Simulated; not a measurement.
HfS2 (P-3m1): least direct gap against volume

The cell of HfS2 (P-3m1) is scaled evenly and the response computed anew at each volume, on one mesh. The atoms keep their fractional positions.

The structure is trigonal, space group P-3m1 (No. 164). Conventional cell: a = 3.640 Å, b = 3.640 Å, c = 6.056 Å, α = 90.00°, β = 90.00°, γ = 120.00°. Hf on site a has 6 S at 2.54 Å as nearest neighbours. S on site d has 3 Hf at 2.54 Å as nearest neighbours.

Method: LDA, independent particles, k-mesh 9×9×4 with interpolation inside its cells, Gaussian parameter 0.1 eV.

Launch of the response step: `dft run input.yaml --threads 4 --pin off --max-ram 8192MiB --backend cpu --events-out ev --progress --plain --runs-dir out`. The series took 10.9 min in all, on 4 threads of Intel(R) Xeon(R) Processor @ 2.50GHz (Skylake/Cascade Lake), with other jobs on the host.

```tsv
V/V₀	V (Å³, primitive cell)	least direct gap (eV)
0.94	65.30	1.7903
0.96	66.69	1.8050
0.98	68.08	1.8172
1.00	69.47	1.8270
1.02	70.86	1.8347
1.04	72.25	?
1.06	73.64	1.8441
```

For small changes the quantity should be close to linear in ln V.

Working, on the rows shown:

| x = ln(V/V₀) | y = least direct gap |
| --- | --- |
| -0.0618754 | 1.7903 |
| -0.040822 | 1.805 |
| -0.0202027 | 1.8172 |
| 0 | 1.827 |
| 0.0198026 | 1.8347 |
| 0.0582689 | 1.8441 |

Means: x̄ = -0.0074714, ȳ = 1.8197. Σ(x − x̄)(y − ȳ) = 0.004189, Σ(x − x̄)² = 0.009356. Slope = 0.004189 / 0.009356 = 0.4478; intercept = ȳ − slope · x̄ = 1.8231. The line misses the rows shown by up to 0.0051 eV, in a bent pattern, so a parabola y = c₀ + c₁x + c₂x² is fitted. The sums Σx = -0.04482857, Σx² = 0.0096905599, Σx³ = -0.00010756307, Σx⁴ = 2.9283113e-05, Σy = 10.9183, Σxy = -0.077386021 and Σx²y = 0.017584562 in the three normal equations give c₀ = 1.827, c₁ = 0.4384, c₂ = -2.501; the parabola misses the rows by at most 4.6e-05 eV.

Problem. Predict the last column of the withheld row from the fit.

Solution. At x = 0.039221 the parabola gives y = 1.8404 eV. The run gave 1.8403 eV, so the interpolation is off by 7.8e-05 eV, 0.1 % of the range in the table.

Between the rows on either side of x = 0 the slope is (1.8347 − 1.8172) / (0.019803 − (-0.020203)) = 0.4374. That is a volume deformation potential of 0.4 eV: the least direct gap on this mesh narrows by 4 meV for each per cent of compression. LDA gaps are as a rule too small. Spin-orbit coupling is left out.

[Logs are printed without paths, hosts, clocks, repeated set-up lines and the standing remarks that a program may print on its own settings, such as how far it seeks lower states.]
